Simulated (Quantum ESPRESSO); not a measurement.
# C (Diamond): the gap against the share of exact exchange, part 3 of 3

Aim: the gap of C (Diamond) for a series of mixing parameters, and the slope.

Quantum ESPRESSO 7.5; DFT PBE, scalar-relativistic, plane waves, PseudoDojo norm-conserving pseudopotentials, table sr-pbe-0.4.1-standard (the session's first sound run).

So far. Step 7 (Hybrid run, α = 0.2): At α = 0.2 the gap is 5.682 eV, +373 meV from α = 0.15.

## Step 8: Hybrid run, α = 0.25

Level of this step: DFT PBE0-type hybrid, scalar-relativistic, plane waves, PseudoDojo norm-conserving pseudopotentials, table sr-pbe-0.4.1-standard (Quantum ESPRESSO).

The geometry of step 7 again, with the exact exchange changed.

Input file scf.in:

```
 &control
    calculation='scf',
    prefix='x',
    outdir='./tmp',
    pseudo_dir='./pseudo',
    tprnfor=.false.,
    tstress=.false.,
 /
 &system
    ibrav=0,
    nat=2,
    ntyp=1,
    ecutwfc=82.0,
    input_dft='pbe0',
    occupations='fixed',
    nbnd=6,
    nqx1=6,
    nqx2=6,
    nqx3=6,
    ecutfock=123,
    exx_fraction=0.25,
 /
 &electrons
    conv_thr=1.0d-08,
    mixing_beta=0.7,
    electron_maxstep=100,
 /
ATOMIC_SPECIES
 C      12.0110  C.upf
CELL_PARAMETERS angstrom
     0.000000000    1.783370000    1.783370000
     1.783370000    0.000000000    1.783370000
     1.783370000    1.783370000    0.000000000
ATOMIC_POSITIONS crystal
 C      0.500000000   0.500000000   0.500000000
 C      0.750000000   0.750000000   0.750000000
K_POINTS automatic
 6 6 6 0 0 0
```

The run is started by

```
OMP_NUM_THREADS=1 mpirun -n 4 pw.x -nk 4 -in scf.in > scf.out
```

The log of the run:

```text
[banner, memory and clock lines left out]
Program PWSCF v.7.5

     IMPORTANT: XC functional enforced from input :
     Exchange-correlation= PBE0
                           (   6   4   8   4   0   0   0)
     EXX-fraction              =        0.25
     Any further DFT definition will be discarded
     Please, verify this is what you really want

     EXX fraction changed:   0.25
     Message from routine setup :
     BEWARE: nonlinear core correction is not consistent with hybrid XC
[...]
estimated scf accuracy    <          4.4E-10 Ry

     convergence has been achieved in   1 iterations

     Using ACE for calculation of exact exchange
     ACE projected onto     6 (nbndproj) and applied to     6 (nbnd) bands

!!   total energy              =     -23.70791343 Ry
     Harris-Foulkes estimate   =     -23.70791343 Ry
     est. exchange err (dexx)  =          7.8E-09 Ry
     - averaged Fock potential =       3.20553111 Ry
     + Fock energy (ACE)       =      -1.60277019 Ry

     EXX self-consistency reached

     XML data file, charge density, pseudopotentials, collected wavefunctions
```

The job ended after 12 s (4 MPI ranks of Intel Xeon 6975P-C (Granite Rapids), shared host; peak memory 0.22 GiB).

At α = 0.25 the gap is 6.056 eV, +374 meV from α = 0.2.

## Step 9: Hybrid run, α = 0.3

Against step 8, at the same geometry, the exact exchange changes.

scf.in: that of step 8 with these lines changed.

```diff
@@ -20,3 +20,3 @@
     ecutfock=123,
-    exx_fraction=0.25,
+    exx_fraction=0.3,
  /
```

The log of the run:

```text
[banner, memory and clock lines left out]
Program PWSCF v.7.5

     IMPORTANT: XC functional enforced from input :
     Exchange-correlation= PBE0
                           (   6   4   8   4   0   0   0)
     EXX-fraction              =        0.25
     Any further DFT definition will be discarded
     Please, verify this is what you really want

     EXX fraction changed:   0.30
     Message from routine setup :
     BEWARE: nonlinear core correction is not consistent with hybrid XC
[...]
estimated scf accuracy    <          1.1E-11 Ry

     convergence has been achieved in   1 iterations

     Using ACE for calculation of exact exchange
     ACE projected onto     6 (nbndproj) and applied to     6 (nbnd) bands

!!   total energy              =     -23.63530102 Ry
     Harris-Foulkes estimate   =     -23.63530102 Ry
     est. exchange err (dexx)  =          2.7E-09 Ry
     - averaged Fock potential =       3.84742965 Ry
     + Fock energy (ACE)       =      -1.92371588 Ry

     EXX self-consistency reached

     XML data file, charge density, pseudopotentials, collected wavefunctions
```

Wall time 14 s (4 MPI ranks); peak memory 0.22 GiB; 56 s of CPU time.

At α = 0.3 the gap is 6.433 eV, +377 meV from α = 0.25.

## Step 10: Hybrid run, α = 0.35

Against step 9, at the same geometry, the exact exchange changes.

scf.in: that of step 9 with these lines changed.

```diff
@@ -20,3 +20,3 @@
     ecutfock=123,
-    exx_fraction=0.3,
+    exx_fraction=0.35,
  /
```

The log of the run:

```text
[banner, memory and clock lines left out]
Program PWSCF v.7.5

     IMPORTANT: XC functional enforced from input :
     Exchange-correlation= PBE0
                           (   6   4   8   4   0   0   0)
     EXX-fraction              =        0.25
     Any further DFT definition will be discarded
     Please, verify this is what you really want

     EXX fraction changed:   0.35
     Message from routine setup :
     BEWARE: nonlinear core correction is not consistent with hybrid XC
[...]
estimated scf accuracy    <          4.3E-11 Ry

     convergence has been achieved in   1 iterations

     Using ACE for calculation of exact exchange
     ACE projected onto     6 (nbndproj) and applied to     6 (nbnd) bands

!!   total energy              =     -23.56295203 Ry
     Harris-Foulkes estimate   =     -23.56295203 Ry
     est. exchange err (dexx)  =          6.4E-09 Ry
     - averaged Fock potential =       4.48956695 Ry
     + Fock energy (ACE)       =      -2.24478596 Ry

     EXX self-consistency reached

     XML data file, charge density, pseudopotentials, collected wavefunctions
```

The job ended after 14 s (4 MPI ranks; peak memory 0.22 GiB).

At α = 0.35 the gap is 6.811 eV, +378 meV from α = 0.3.

## Step 11: Hybrid run, α = 0.4

The geometry of step 10 again, with the exact exchange changed.

scf.in: that of step 10 with these lines changed.

```diff
@@ -20,3 +20,3 @@
     ecutfock=123,
-    exx_fraction=0.35,
+    exx_fraction=0.4,
  /
```

The log of the run:

```text
[banner, memory and clock lines left out]
Program PWSCF v.7.5

     IMPORTANT: XC functional enforced from input :
     Exchange-correlation= PBE0
                           (   6   4   8   4   0   0   0)
     EXX-fraction              =        0.25
     Any further DFT definition will be discarded
     Please, verify this is what you really want

     EXX fraction changed:   0.40
     Message from routine setup :
     BEWARE: nonlinear core correction is not consistent with hybrid XC
[...]
estimated scf accuracy    <          8.2E-12 Ry

     convergence has been achieved in   1 iterations

     Using ACE for calculation of exact exchange
     ACE projected onto     6 (nbndproj) and applied to     6 (nbnd) bands

!!   total energy              =     -23.49086258 Ry
     Harris-Foulkes estimate   =     -23.49086258 Ry
     est. exchange err (dexx)  =          2.6E-09 Ry
     - averaged Fock potential =       5.13196095 Ry
     + Fock energy (ACE)       =      -2.56598166 Ry

     EXX self-consistency reached

     XML data file, charge density, pseudopotentials, collected wavefunctions
```

Elapsed: 17 s, on 4 MPI ranks; peak memory 0.22 GiB.

At α = 0.4 the gap is 7.192 eV, +380 meV from α = 0.35.

## Step 12: Hybrid run, α = 0.45

Against step 11, at the same geometry, the exact exchange changes.

scf.in: that of step 11 with these lines changed.

```diff
@@ -20,3 +20,3 @@
     ecutfock=123,
-    exx_fraction=0.4,
+    exx_fraction=0.45,
  /
```

The log of the run:

```text
[banner, memory and clock lines left out]
Program PWSCF v.7.5

     IMPORTANT: XC functional enforced from input :
     Exchange-correlation= PBE0
                           (   6   4   8   4   0   0   0)
     EXX-fraction              =        0.25
     Any further DFT definition will be discarded
     Please, verify this is what you really want

     EXX fraction changed:   0.45
     Message from routine setup :
     BEWARE: nonlinear core correction is not consistent with hybrid XC
[...]
estimated scf accuracy    <          2.0E-11 Ry

     convergence has been achieved in   1 iterations

     Using ACE for calculation of exact exchange
     ACE projected onto     6 (nbndproj) and applied to     6 (nbnd) bands

!!   total energy              =     -23.41902886 Ry
     Harris-Foulkes estimate   =     -23.41902886 Ry
     est. exchange err (dexx)  =          4.8E-09 Ry
     - averaged Fock potential =       5.77459247 Ry
     + Fock energy (ACE)       =      -2.88729839 Ry

     EXX self-consistency reached

     XML data file, charge density, pseudopotentials, collected wavefunctions
```

Run time: 16 s. Hardware: 4 MPI ranks; peak memory 0.22 GiB; 64 s of CPU time.

At α = 0.45 the gap is 7.574 eV, +382 meV from α = 0.4.

## Step 13: What came out

| Property | Result |
| --- | --- |
| α = 0.01 | gap 4.278 eV |
| α = 0.05 | gap 4.571 eV |
| α = 0.1 | gap 4.939 eV |
| α = 0.15 | gap 5.309 eV |
| α = 0.2 | gap 5.682 eV |
| α = 0.25 | gap 6.056 eV |
| α = 0.3 | gap 6.433 eV |
| α = 0.35 | gap 6.811 eV |
| α = 0.4 | gap 7.192 eV |
| α = 0.45 | gap 7.574 eV |

The gap grows almost linearly with the share α of exact exchange: E_g = 4.19 eV + 7.49 eV · α, with a largest miss of 11 meV. The exchange is unscreened, so its long-range part is mixed in too and converges slowly with the mesh. The gap is read on the 6×6×6 mesh, with exchange summed on 6×6×6 points; an extremum off the mesh would lower it, and a coarse exchange sum shifts gap and slope. Total energies of these runs are not comparable with the semilocal one. The pseudopotentials and their core corrections were made with PBE.

[Launcher and loader lines and one remark on files are left out of these logs.]

[Logs are printed without paths, hosts, clocks, repeated set-up lines and the standing remarks that a program may print on its own settings, such as how far it seeks lower states.]

[Hosts, paths, dates, database ids (printed as entryN), source tags and the programs' standing remarks are cut or masked in the printed files.]
